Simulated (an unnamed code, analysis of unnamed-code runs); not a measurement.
# Na_i (8-fold void) in Na2MoO4 (Fd-3m), charge −1

One charge state (−1) of a self-interstitial in Na2MoO4 (Fd-3m), run in a cell of 56 host atoms with 1 Na put in.

Method: plane-wave PAW DFT, PBEsol; relaxation and single points of a defect supercell at fixed charge in a uniform background, in the unnamed code.

## (1) The starting structure

The cell holds 57 atoms: 17 Na, 8 Mo and 32 O. Cell: a = 9.086 Å, b = 9.086 Å, c = 9.086 Å, α = 90.0°, β = 90.0°, γ = 90.0°. It derives from Na2MoO4 (space group Fd-3m). Nearest the centre at fractional (0.000, 1.000, 0.000): Na57 at 0.00 Å, Na1 at 1.97 Å, Na15 at 1.97 Å, Na6 at 1.97 Å, Na12 at 1.97 Å, O46 at 2.16 Å, O41 at 2.16 Å, O55 at 2.16 Å. The cell carries charge −1.

Known beforehand: the electronic dielectric constant, 2.94, and the static one, 6.43, from a response run on this crystal (DFPT, PBEsol) at that run's own cell.

The cell's shortest repeat is 9.1 Å.

## (2) Relaxation, PBEsol

Random displacements of about 0.05 Å break the site symmetry at the start, so that the relaxation can reach a distorted minimum if there is one. Forces are taken at the zone centre alone. The cell holds 1 electron more than the neutral one, with a uniform background that keeps it neutral on the whole.

qm1.relax_smeared/input.yaml reads:

```yaml
crystal:
  lattice:
    - [9.08573038, 0.0, 0.0]
    - [0.0, 9.08573038, 0.0]
    - [0.0, 0.0, 9.08573038]
  atoms:
    - { symbol: Na, position: [0.125, 0.125, 0.125] }
    - { symbol: Na, position: [0.125, 0.625, 0.625] }
    - { symbol: Na, position: [0.625, 0.125, 0.625] }
    - { symbol: Na, position: [0.625, 0.625, 0.125] }
    - { symbol: Na, position: [0.125, 0.375, 0.375] }
    - { symbol: Na, position: [0.125, 0.875, 0.875] }
    - { symbol: Na, position: [0.625, 0.375, 0.875] }
    - { symbol: Na, position: [0.625, 0.875, 0.375] }
    - { symbol: Na, position: [0.375, 0.375, 0.125] }
    - { symbol: Na, position: [0.375, 0.875, 0.625] }
    - { symbol: Na, position: [0.875, 0.375, 0.625] }
    - { symbol: Na, position: [0.875, 0.875, 0.125] }
    - { symbol: Na, position: [0.375, 0.125, 0.375] }
    - { symbol: Na, position: [0.375, 0.625, 0.875] }
    - { symbol: Na, position: [0.875, 0.125, 0.875] }
    - { symbol: Na, position: [0.875, 0.625, 0.375] }
    - { symbol: Mo, position: [0.0, 0.0, 0.5] }
    - { symbol: Mo, position: [0.0, 0.5, 0.0] }
    - { symbol: Mo, position: [0.5, 0.0, 0.0] }
    - { symbol: Mo, position: [0.5, 0.5, 0.5] }
    - { symbol: Mo, position: [0.25, 0.25, 0.75] }
    - { symbol: Mo, position: [0.25, 0.75, 0.25] }
    - { symbol: Mo, position: [0.75, 0.25, 0.25] }
    - { symbol: Mo, position: [0.75, 0.75, 0.75] }
    - { symbol: O, position: [0.36275759, 0.36275759, 0.86275759] }
    - { symbol: O, position: [0.36275759, 0.86275759, 0.36275759] }
    - { symbol: O, position: [0.86275759, 0.36275759, 0.36275759] }
    - { symbol: O, position: [0.86275759, 0.86275759, 0.86275759] }
    - { symbol: O, position: [0.38724241, 0.11275759, 0.11275759] }
    - { symbol: O, position: [0.38724241, 0.61275759, 0.61275759] }
    - { symbol: O, position: [0.88724241, 0.11275759, 0.61275759] }
    - { symbol: O, position: [0.88724241, 0.61275759, 0.11275759] }
    - { symbol: O, position: [0.11275759, 0.11275759, 0.38724241] }
    - { symbol: O, position: [0.11275759, 0.61275759, 0.88724241] }
    - { symbol: O, position: [0.61275759, 0.11275759, 0.88724241] }
    - { symbol: O, position: [0.61275759, 0.61275759, 0.38724241] }
    - { symbol: O, position: [0.11275759, 0.38724241, 0.11275759] }
    - { symbol: O, position: [0.11275759, 0.88724241, 0.61275759] }
    - { symbol: O, position: [0.61275759, 0.38724241, 0.61275759] }
    - { symbol: O, position: [0.61275759, 0.88724241, 0.11275759] }
    - { symbol: O, position: [0.13724241, 0.13724241, 0.86275759] }
    - { symbol: O, position: [0.13724241, 0.63724241, 0.36275759] }
    - { symbol: O, position: [0.63724241, 0.13724241, 0.36275759] }
    - { symbol: O, position: [0.63724241, 0.63724241, 0.86275759] }
    - { symbol: O, position: [0.13724241, 0.36275759, 0.63724241] }
    - { symbol: O, position: [0.13724241, 0.86275759, 0.13724241] }
    - { symbol: O, position: [0.63724241, 0.36275759, 0.13724241] }
    - { symbol: O, position: [0.63724241, 0.86275759, 0.63724241] }
    - { symbol: O, position: [0.38724241, 0.38724241, 0.38724241] }
    - { symbol: O, position: [0.38724241, 0.88724241, 0.88724241] }
    - { symbol: O, position: [0.88724241, 0.38724241, 0.88724241] }
    - { symbol: O, position: [0.88724241, 0.88724241, 0.38724241] }
    - { symbol: O, position: [0.36275759, 0.13724241, 0.63724241] }
    - { symbol: O, position: [0.36275759, 0.63724241, 0.13724241] }
    - { symbol: O, position: [0.86275759, 0.13724241, 0.13724241] }
    - { symbol: O, position: [0.86275759, 0.63724241, 0.63724241] }
  supercell: [1, 1, 1]
  defects: [{ interstitial: { symbol: Na, position: [0.0, 1.0, 0.0] } }]
total_charge: -1
basis:
  ecutwfc: 420
  xc_grid: 2
hamiltonian:
  xc: pbesol
kpoints:
  mp_grid: { grid: [1, 1, 1] }
scf:
  occupations: { method: fermi_dirac, width: 0.01 }
  max_iter: 100
output:
  forces: true
  charged_corrections: { epsilon: 2.94, static_epsilon: 6.43 }
relax:
  f_tol: 0.01
  max_steps: 80
  random_displacement: { amplitude: 0.05, seed: 6311 }
checkpoint:
  write: "../qm1.relax_smeared.run"
  compress: false
  write_wavefunctions: true
  write_every: 100000
```

On the command line:

```bash
dft run input.yaml --threads 4 --pin off --max-ram 7536MiB --backend cpu --events-out ev --progress --plain --runs-dir out
```

Numbers of over 12 decimals in the logs are rounded to 6 here.

Log:

```text
[... repeated set-up lines and file paths are left out, and long positions are rounded to six places ...]
Engine: dft, aarch64-unknown-linux-gnu
Pseudopotentials: kind: paw
Pseudopotential: Na, paw, valence charge 9, recommended cutoff 420 eV (normal), Na.paw
Pseudopotential: Mo, paw, valence charge 14, recommended cutoff 420 eV (normal), Mo.paw
Pseudopotential: O, paw, valence charge 6, recommended cutoff 420 eV (normal), O.paw
Functional definition: PBEsol
  exchange = pbesol_x
  correlation = pbesol_c
Crystal: 57 atoms, lattice volume = 750.032 Å³
Basis set: ecut = 420 eV, 14771 PW (Γ), exchange–correlation on 128×128×128 points (8 copies of the dense FFT grid, shifted against one another)
Bands: 286, of which v1, the nominal top of the filled ones, is band 229 counted from 1 (228 counted from 0)
Symmetry: 1 space group operations
k-points: 1
Non-local potential: Na, projectors of the file, l = 0: 3, l = 1: 2, l = 2: 1
Non-local potential: Mo, projectors of the file, l = 0: 3, l = 1: 2, l = 2: 2, l = 3: 1
Non-local potential: O, projectors of the file, l = 0: 2, l = 1: 2, l = 2: 1
PAW form: soft (Blöchl's): semilocal exchange-correlation on the pseudo side does not see the compensation charge
PAW frozen core: Na, regenerated for the run's functional, and the local potential with it (the file was generated under x = pbe(κ = 0.804, μ = 0.219515), c = pbe(β = 0.066725))
PAW frozen core: Mo, regenerated for the run's functional, and the local potential with it (the file was generated under x = pbe(κ = 0.804, μ = 0.219515), c = pbe(β = 0.066725))
PAW frozen core: O, regenerated for the run's functional, and the local potential with it (the file was generated under x = pbe(κ = 0.804, μ = 0.219515), c = pbe(β = 0.066725))
PAW one-centre angular grid: Na, 110 points (default); XC on 64 Gauss nodes
PAW one-centre angular grid: Mo, 590 points (default); XC on 64 Gauss nodes
PAW one-centre angular grid: O, 110 points (default); XC on 64 Gauss nodes
Initial density: superposition of atomic densities (neutral atoms scaled as one to the charged cell's electrons: chi_scale 0, normalization atom), corrected by the library's trained network
Initial wavefunctions: pseudopotential atomic-orbital guess
Functional: x = pbesol(κ = 0.804, μ = 0.123457), c = pbesol(β = 0.046)
SCF iter   1: F=—  HF=-89489.210986 eV  |F-HF|=—  |Δ(HF+E_count)|=         —  Δρ=1.15e0  dr2=6.37e4  ethr=1.77e-3  ⟨swp⟩=29.0  Hψ=4114  notcnv=0  defer=46
preconditioner: auto → Resta (q_TF=auto, 2.513 Å⁻¹)  ε∞=3.4  [insulator: Δε(μ)=0.136 eV  Ē_g=14.955 eV  σ=0.010 eV  W_gap=1.00  n_scr=202 (ndim 8)  ℏωp=23.2 eV  f_vac=0.143  D(μ)=0.44/eV (n_scr^D=0)  ε∞_Penn≈3.4  vacuum switching on, ρ_ref=1.6e-2 e/Å³]
SCF iter   2: F=—  HF=-87464.264385 eV  |F-HF|=—  |Δ(HF+E_count)|=    2.02e3  Δρ=1.04e0  dr2=4.03e4  ethr=1.77e-3  ⟨swp⟩=32.0  Hψ=6439  notcnv=0  defer=56
SCF iter   3: F=—  HF=-83028.501364 eV  |F-HF|=—  |Δ(HF+E_count)|=    4.44e3  Δρ=5.58e-1  dr2=4.18e3  ethr=1.77e-3  ⟨swp⟩=21.0  Hψ=6028  notcnv=0  defer=53
SCF iter   4: F=—  HF=-82486.720911 eV  |F-HF|=—  |Δ(HF+E_count)|=    5.42e2  Δρ=3.06e-1  dr2=8.70e2  ethr=1.77e-3  ⟨swp⟩=27.0  Hψ=3301  notcnv=0  defer=47
SCF iter   5: F=—  HF=-82312.031465 eV  |F-HF|=—  |Δ(HF+E_count)|=    1.75e2  Δρ=1.54e-1  dr2=3.49e2  ethr=1.77e-3  ⟨swp⟩=19.0  Hψ=2153  notcnv=0  defer=54
SCF iter   6: F=—  HF=-82261.384796 eV  |F-HF|=—  |Δ(HF+E_count)|=    5.06e1  Δρ=1.05e-1  dr2=1.13e2  ethr=1.77e-3  ⟨swp⟩=7.0  Hψ=762  notcnv=0  defer=55
SCF iter   7: F=—  HF=-82244.562546 eV  |F-HF|=—  |Δ(HF+E_count)|=    1.68e1  Δρ=5.25e-2  dr2=3.64e1  ethr=1.77e-3  ⟨swp⟩=20.0  Hψ=1694  notcnv=0  defer=52
SCF iter   8: F=—  HF=-82239.087611 eV  |F-HF|=—  |Δ(HF+E_count)|=    5.47e0  Δρ=3.94e-2  dr2=2.43e1  ethr=1.77e-3  ⟨swp⟩=17.0  Hψ=1706  notcnv=0  defer=50
SCF iter   9: F=—  HF=-82237.555382 eV  |F-HF|=—  |Δ(HF+E_count)|=    1.53e0  Δρ=3.06e-2  dr2=1.52e1  ethr=1.77e-3  ⟨swp⟩=11.0  Hψ=971  notcnv=0  defer=48
SCF iter  10: F=—  HF=-82237.101506 eV  |F-HF|=—  |Δ(HF+E_count)|=   4.54e-1  Δρ=3.07e-2  dr2=1.62e1  ethr=1.77e-3  ⟨swp⟩=12.0  Hψ=1067  notcnv=0  defer=45
SCF iter  11: F=—  HF=-82236.467585 eV  |F-HF|=—  |Δ(HF+E_count)|=   6.34e-1  Δρ=2.07e-2  dr2=8.19e0  ethr=1.77e-3  ⟨swp⟩=14.0  Hψ=816  notcnv=0  defer=45
SCF iter  12: F=—  HF=-82236.712261 eV  |F-HF|=—  |Δ(HF+E_count)|=   2.45e-1  Δρ=2.63e-2  dr2=1.25e1  ethr=1.77e-3  ⟨swp⟩=8.0  Hψ=465  notcnv=0  defer=45
SCF iter  13: F=—  HF=-82236.355634 eV  |F-HF|=—  |Δ(HF+E_count)|=   3.57e-1  Δρ=2.43e-2  dr2=1.01e1  ethr=1.77e-3  ⟨swp⟩=5.0  Hψ=438  notcnv=0  defer=48
SCF iter  14: F=—  HF=-82236.124174 eV  |F-HF|=—  |Δ(HF+E_count)|=   2.31e-1  Δρ=1.60e-2  dr2=4.81e0  ethr=1.77e-3  ⟨swp⟩=4.0  Hψ=347  notcnv=0  defer=43
SCF iter  15: F=—  HF=-82236.201012 eV  |F-HF|=—  |Δ(HF+E_count)|=   7.68e-2  Δρ=1.96e-2  dr2=8.12e0  ethr=1.05e-3  ⟨swp⟩=8.0  Hψ=304  notcnv=0  defer=47
SCF iter  16: F=—  HF=-82236.197440 eV  |F-HF|=—  |Δ(HF+E_count)|=   3.57e-3  Δρ=1.98e-2  dr2=6.90e0  ethr=1.05e-3  ⟨swp⟩=4.0  Hψ=366  notcnv=0  defer=51
SCF iter  17: F=—  HF=-82236.031121 eV  |F-HF|=—  |Δ(HF+E_count)|=   1.66e-1  Δρ=1.88e-2  dr2=6.96e0  ethr=1.05e-3  ⟨swp⟩=4.0  Hψ=281  notcnv=0  defer=49
SCF iter  18: F=—  HF=-82235.917906 eV  |F-HF|=—  |Δ(HF+E_count)|=   1.13e-1  Δρ=1.06e-2  dr2=1.87e0  ethr=1.05e-3  ⟨swp⟩=4.0  Hψ=350  notcnv=0  defer=48
SCF iter  19: F=—  HF=-82235.871779 eV  |F-HF|=—  |Δ(HF+E_count)|=   4.61e-2  Δρ=6.60e-3  dr2=5.72e-1  ethr=4.07e-4  ⟨swp⟩=10.0  Hψ=712  notcnv=0  defer=47
SCF iter  20: F=—  HF=-82235.854675 eV  |F-HF|=—  |Δ(HF+E_count)|=   1.71e-2  Δρ=4.39e-3  dr2=2.70e-1  ethr=1.25e-4  ⟨swp⟩=6.0  Hψ=288  notcnv=0  defer=49
SCF iter  21: F=—  HF=-82235.858270 eV  |F-HF|=—  |Δ(HF+E_count)|=   3.59e-3  Δρ=5.36e-3  dr2=6.02e-1  ethr=5.90e-5  ⟨swp⟩=6.0  Hψ=399  notcnv=0  defer=46
SCF iter  22: F=—  HF=-82235.857097 eV  |F-HF|=—  |Δ(HF+E_count)|=   1.17e-3  Δρ=4.19e-3  dr2=3.49e-1  ethr=5.90e-5  ⟨swp⟩=6.0  Hψ=270  notcnv=0  defer=43
SCF iter  23: F=—  HF=-82235.852191 eV  |F-HF|=—  |Δ(HF+E_count)|=   4.91e-3  Δρ=3.39e-3  dr2=2.41e-1  ethr=5.90e-5  ⟨swp⟩=1.0  Hψ=243  notcnv=0  defer=43
SCF iter  24: F=—  HF=-82235.849811 eV  |F-HF|=—  |Δ(HF+E_count)|=   2.38e-3  Δρ=2.11e-3  dr2=8.99e-2  ethr=5.26e-5  ⟨swp⟩=1.0  Hψ=243  notcnv=0  defer=43
SCF iter  25: F=—  HF=-82235.848903 eV  |F-HF|=—  |Δ(HF+E_count)|=   9.07e-4  Δρ=7.87e-4  dr2=9.79e-3  ethr=1.96e-5  ⟨swp⟩=1.0  Hψ=243  notcnv=0  defer=43
SCF iter  26: F=—  HF=-82235.849117 eV  |F-HF|=—  |Δ(HF+E_count)|=   2.14e-4  Δρ=1.03e-3  dr2=2.11e-2  ethr=2.14e-6  ⟨swp⟩=10.0  Hψ=314  notcnv=0  defer=44
[...]
SCF 1 converged in 34 iterations: F = -82235.856540 eV  dr2 = 1.47e-6
  greatest PAW one-centre occupation: 1.002 electrons in one spin orbital (limit 2), on the Na atom at site 0 (counted from 0), in its partial waves of l = 1
relax step   1: F+E_penalty+E_count = -82235.85653995 eV  Δ(F+E_penalty+E_count) = +0.000e0 eV  max|allowed force component| = 4.129e0 eV/Å  Δτ_max = 0.0000 Å  (34 SCF iters, dr2 threshold 2.50e-6 eV, accepted)
[... the SCF cycles and remarks between the steps are left out from here to the last step ...]
relax step   2: F+E_penalty+E_count = -82238.08642769 eV  Δ(F+E_penalty+E_count) = -2.230e0 eV  max|allowed force component| = 1.344e0 eV/Å  Δτ_max = 0.1208 Å  (15 SCF iters, dr2 threshold 1.00e-4 eV, accepted)
relax step   3: F+E_penalty+E_count = -82239.13494364 eV  Δ(F+E_penalty+E_count) = -1.049e0 eV  max|allowed force component| = 4.102e-1 eV/Å  Δτ_max = 0.2000 Å  (14 SCF iters, dr2 threshold 1.00e-4 eV, accepted)
relax step   4: F+E_penalty+E_count = -82239.29027168 eV  Δ(F+E_penalty+E_count) = -1.553e-1 eV  max|allowed force component| = 3.246e-2 eV/Å  Δτ_max = 0.1192 Å  (16 SCF iters, dr2 threshold 1.57e-5 eV, accepted)
SCF iter   1: F=—  HF=-82239.285760 eV  |F-HF|=—  |Δ(HF+E_count)|=         —  Δρ=1.53e-3  dr2=3.48e-2  ethr=1.21e-4  ⟨swp⟩=5.0  Hψ=524  notcnv=0  defer=19
SCF iter   2: F=—  HF=-82239.285766 eV  |F-HF|=—  |Δ(HF+E_count)|=   6.13e-6  Δρ=1.43e-3  dr2=1.15e-2  ethr=7.59e-6  ⟨swp⟩=2.0  Hψ=338  notcnv=0  defer=41
SCF iter   3: F=—  HF=-82239.284548 eV  |F-HF|=—  |Δ(HF+E_count)|=   1.22e-3  Δρ=5.91e-4  dr2=6.76e-3  ethr=2.51e-6  ⟨swp⟩=1.0  Hψ=245  notcnv=0  defer=41
SCF iter   4: F=—  HF=-82239.284537 eV  |F-HF|=—  |Δ(HF+E_count)|=   1.09e-5  Δρ=5.27e-4  dr2=4.58e-3  ethr=1.48e-6  ⟨swp⟩=1.0  Hψ=245  notcnv=0  defer=41
SCF iter   5: F=—  HF=-82239.284425 eV  |F-HF|=—  |Δ(HF+E_count)|=   1.12e-4  Δρ=2.89e-4  dr2=1.45e-3  ethr=1.00e-6  ⟨swp⟩=1.0  Hψ=245  notcnv=0  defer=41
SCF iter   6: F=—  HF=-82239.284410 eV  |F-HF|=—  |Δ(HF+E_count)|=   1.59e-5  Δρ=1.36e-4  dr2=1.72e-4  ethr=3.16e-7  ⟨swp⟩=1.0  Hψ=245  notcnv=0  defer=41
SCF iter   7: F=—  HF=-82239.284365 eV  |F-HF|=—  |Δ(HF+E_count)|=   4.49e-5  Δρ=8.31e-5  dr2=7.95e-5  ethr=3.76e-8  ⟨swp⟩=1.0  Hψ=245  notcnv=0  defer=41
SCF iter   8: F=—  HF=-82239.291157 eV  |F-HF|=—  |Δ(HF+E_count)|=   6.79e-3  Δρ=5.53e-5  dr2=4.17e-5  ethr=1.74e-8  ⟨swp⟩=2.0  Hψ=466  notcnv=0  defer=41
SCF iter   9: F=—  HF=-82239.291155 eV  |F-HF|=—  |Δ(HF+E_count)|=   1.80e-6  Δρ=3.47e-5  dr2=1.14e-5  ethr=9.10e-9  ⟨swp⟩=2.0  Hψ=247  notcnv=0  defer=41
SCF iter  10: F=—  HF=-82239.291154 eV  |F-HF|=—  |Δ(HF+E_count)|=   9.72e-7  Δρ=2.46e-5  dr2=5.40e-6  ethr=2.49e-9  ⟨swp⟩=1.0  Hψ=245  notcnv=0  defer=41
SCF iter  11: F=—  HF=-82239.291154 eV  |F-HF|=—  |Δ(HF+E_count)|=   2.01e-7  Δρ=2.04e-5  dr2=4.31e-6  ethr=1.18e-9  ⟨swp⟩=2.0  Hψ=257  notcnv=0  defer=41
SCF iter  12: F=—  HF=-82239.291154 eV  |F-HF|=—  |Δ(HF+E_count)|=   1.77e-7  Δρ=1.03e-5  dr2=1.20e-6  ethr=9.41e-10  ⟨swp⟩=1.0  Hψ=245  notcnv=0  defer=41
SCF iter  13: F=—  HF=-82239.291154 eV  |F-HF|=—  |Δ(HF+E_count)|=   8.68e-8  Δρ=6.79e-6  dr2=5.76e-7  ethr=2.61e-10  ⟨swp⟩=1.0  Hψ=245  notcnv=0  defer=41
SCF iter  14: F=—  HF=-82239.291154 eV  |F-HF|=—  |Δ(HF+E_count)|=   2.91e-8  Δρ=6.87e-6  dr2=3.36e-7  ethr=1.26e-10  ⟨swp⟩=2.0  Hψ=256  notcnv=0  defer=41
SCF iter  15: F=-82239.291154 eV  HF=-82239.291154 eV  |F-HF|=7.60e-8  |Δ(HF+E_count)|=   2.38e-8  Δρ=3.76e-6  dr2=9.99e-8  ethr=2.18e-11  ⟨swp⟩=3.0  Hψ=756  notcnv=0
SCF 5 converged in 15 iterations: F = -82239.291154 eV  dr2 = 9.99e-8
relax step   5: F+E_penalty+E_count = -82239.29115361 eV  Δ(F+E_penalty+E_count) = -8.819e-4 eV  max|allowed force component| = 3.042e-3 eV/Å  Δτ_max = 0.0107 Å  (15 SCF iters, accepted)
NSCF: frozen V_eff on 1 k-points
the band table was solved once a step of the walk had ended and its energy, with any forces and stress, was formed, with the checks that follow a solve (1004 applications of the Hamiltonian). They found nothing against the state; [...]
SCF converged after 15 iterations
Free energy (F): -82239.291154 eV
Harris-Foulkes:  -82239.291154 eV  (|F-HF|=7.60e-8)
Internal energy: -82239.256200 eV  (E = F + TS)
E sigma→0 (E₀):  -82239.273677 eV
Entropy (-TS):   -0.034954 eV (-0.613 meV/atom)
Fermi energy:    8.911693 eV
--- Per-component energies (eV) ---
  E_band       = -5615.939827
  E_kinetic    = 11166.446080
  E_local      = -42491.367252  (includes V_loc(G=0)·N_el)
  E_nonlocal   = 4669.861505
  E_hartree    = 14824.369038
  E_xc         = -4440.407784
  E_vxc        = -5657.936879  (∫ρ·V_xc dr)
  E_paw        = -34324.832025  (= ΣΔE_a)
  E_vpaw       = -2951.753515  (= ΣTr[D̂ρ^β])
  E_aug_tail   = 0.080513  (compensation charges beyond the density's cutoff)
  E_ewald      = -31647.139676
  E_core_change = 3.733402  (= ΣΔE_core)
  E_smearing   = -0.034954  (= −TS)
  E_closure    = 0.000000  (closes the sum)
  E_deformation_potential = -14.272951  (in the stress; not in F)
  Σ components = -82239.291154   (vs F -82239.291154, Δ=0.00e0)
--- Forces (eV/Å), atoms counted from 1 ---
  atom   1  Na    -0.00107272     0.00039027     0.00058581
  atom   2  Na     0.00046134     0.00037466    -0.00041483
  [... 3 atoms left out ...]
  atom   6  Na     0.00000360    -0.00016125     0.00028079
  [... 5 atoms left out ...]
  atom  12  Na    -0.00013387     0.00101585     0.00001480
  [... 2 atoms left out ...]
  atom  15  Na    -0.00079593     0.00039155     0.00088911
  [... 12 atoms left out ...]
  atom  28  O      0.00208173     0.00202426     0.00202541
  [... 8 atoms left out ...]
  atom  37  O      0.00200615     0.00010845     0.00204481
  [... 3 atoms left out ...]
  atom  41  O     -0.00179675    -0.00172887     0.00115185
  [... 4 atoms left out ...]
  atom  46  O     -0.00266105     0.00302820    -0.00304257
  [... 8 atoms left out ...]
  atom  55  O      0.00284945    -0.00264139    -0.00301640
  [... 1 atom left out ...]
  atom  57  Na     0.00037362    -0.00090692    -0.00011143
  max |Σ_I F_I| component: 4.12e-5 eV/Å
--- Charged-cell corrections in eV (Makov–Payne, q = -1.000 e, ε = 6.430) ---
  F (periodic)     = -82239.291154  (uncorrected; the corrections below are reported, never added to it)
  E_corr1          = +0.349668  (monopole, q²α_M/2εL)
  F Makov-Payne    = -82238.941486  (F + E_corr1; no measured alignment; for a localised charge, not one spread in a band: unchecked)
  no potential alignment in this run, which stands beside a crystal: run the host's input off dft write-host-input, and read the two finished runs by dft place-levels (neither reads a slab, a wire or a sheet, whose cell leaves a vacuum)
--- Band table (eV) ---
  k-point 0: bands = ["-55.5210", "-55.4881", "-55.4880", "-55.4880", [... 278 left out ...] "14.3681", "14.3862", "14.3863", "14.5126"]
--- Relaxed structure (5 steps of the walk, 5 accepted, 0 SCFs on fresh bases) ---
  F+E_penalty+E_count = -82239.29115361 eV   max|allowed force component| = 3.042e-3 eV/Å
  atoms:
    - { symbol: Na, position: [0.148858, 0.148007, 0.148246] }
    - { symbol: Na, position: [0.125502, 0.620695, 0.621037] }
    [... 3 atoms left out ...]
    - { symbol: Na, position: [0.148426, 0.851058, 0.851270] }
    [... 5 atoms left out ...]
    - { symbol: Na, position: [0.851354, 0.850525, 0.148353] }
    [... 2 atoms left out ...]
    - { symbol: Na, position: [0.851441, 0.148074, 0.850800] }
    [... 12 atoms left out ...]
    - { symbol: O, position: [0.864744, 0.864413, 0.864693] }
    [... 8 atoms left out ...]
    - { symbol: O, position: [0.114879, 0.388908, 0.114761] }
    [... 3 atoms left out ...]
    - { symbol: O, position: [0.134912, 0.134558, 0.864756] }
    [... 4 atoms left out ...]
    - { symbol: O, position: [0.134925, 0.864433, 0.134880] }
    [... 8 atoms left out ...]
    - { symbol: O, position: [0.864549, 0.134832, 0.135139] }
    [... 1 atom left out ...]
    - { symbol: Na, position: [-0.000442, -0.000295, 4.0654794441988066e-5] }
```

The job ended after 51 s (4 threads of Arm Neoverse V2, shared host; peak memory 1.1 GiB; 3.2 min of CPU time).

The steps of the relaxation:

| step | energy less that of the first step (eV) | largest force component (eV/Å) |
| --- | --- | --- |
| 1 | 0.0000 | 4.1290 |
| 2 | -2.2299 | 1.3441 |
| 3 | -3.2784 | 0.4102 |
| 4 | -3.4337 | 0.0325 |
| 5 | -3.4346 | 0.0030 |

The atoms that moved most (Å, from the sites as typed, ahead of the random displacement, the mean shift of all atoms taken out):

| atom | dx | dy | dz | length |
| --- | --- | --- | --- | --- |
| Na12 | -0.213 | -0.218 | 0.214 | 0.373 |
| Na15 | -0.213 | 0.214 | -0.218 | 0.372 |
| Na1 | 0.218 | 0.213 | 0.213 | 0.372 |
| Na6 | 0.214 | -0.213 | -0.214 | 0.370 |
| Na13 | 0.035 | 0.007 | 0.035 | 0.050 |
| Na16 | -0.007 | -0.035 | 0.035 | 0.050 |
| Na11 | -0.007 | 0.035 | -0.035 | 0.050 |
| Na9 | 0.034 | 0.035 | 0.007 | 0.050 |

The largest force component ends at 0.0030 eV/Å, within the tolerance of 0.01 eV/Å. The energy fell by 3.43 eV, counted from the randomly displaced start.

Neighbours of Na57 at the end:

| atom | distance (Å) |
| --- | --- |
| O55 | 2.126 |
| O28 | 2.127 |
| O46 | 2.127 |
| O41 | 2.127 |
| Na12 | 2.338 |
| Na15 | 2.338 |
| Na1 | 2.339 |
| Na6 | 2.341 |

[end of part 1 of 2]

[Logs are printed without paths, hosts, clocks, repeated set-up lines and the standing remarks that a program may print on its own settings, such as how far it seeks lower states.]

[Hosts, paths, dates, database ids (printed as entryN), source tags and the programs' standing remarks are cut or masked in the printed files.]

[A defect's name tells the site on which it was built; relaxed atoms can leave that site.]

[For some hosts the program warned that the k-mesh of the response run may be too coarse for force constants and the static dielectric constant; such warnings are not shown here.]
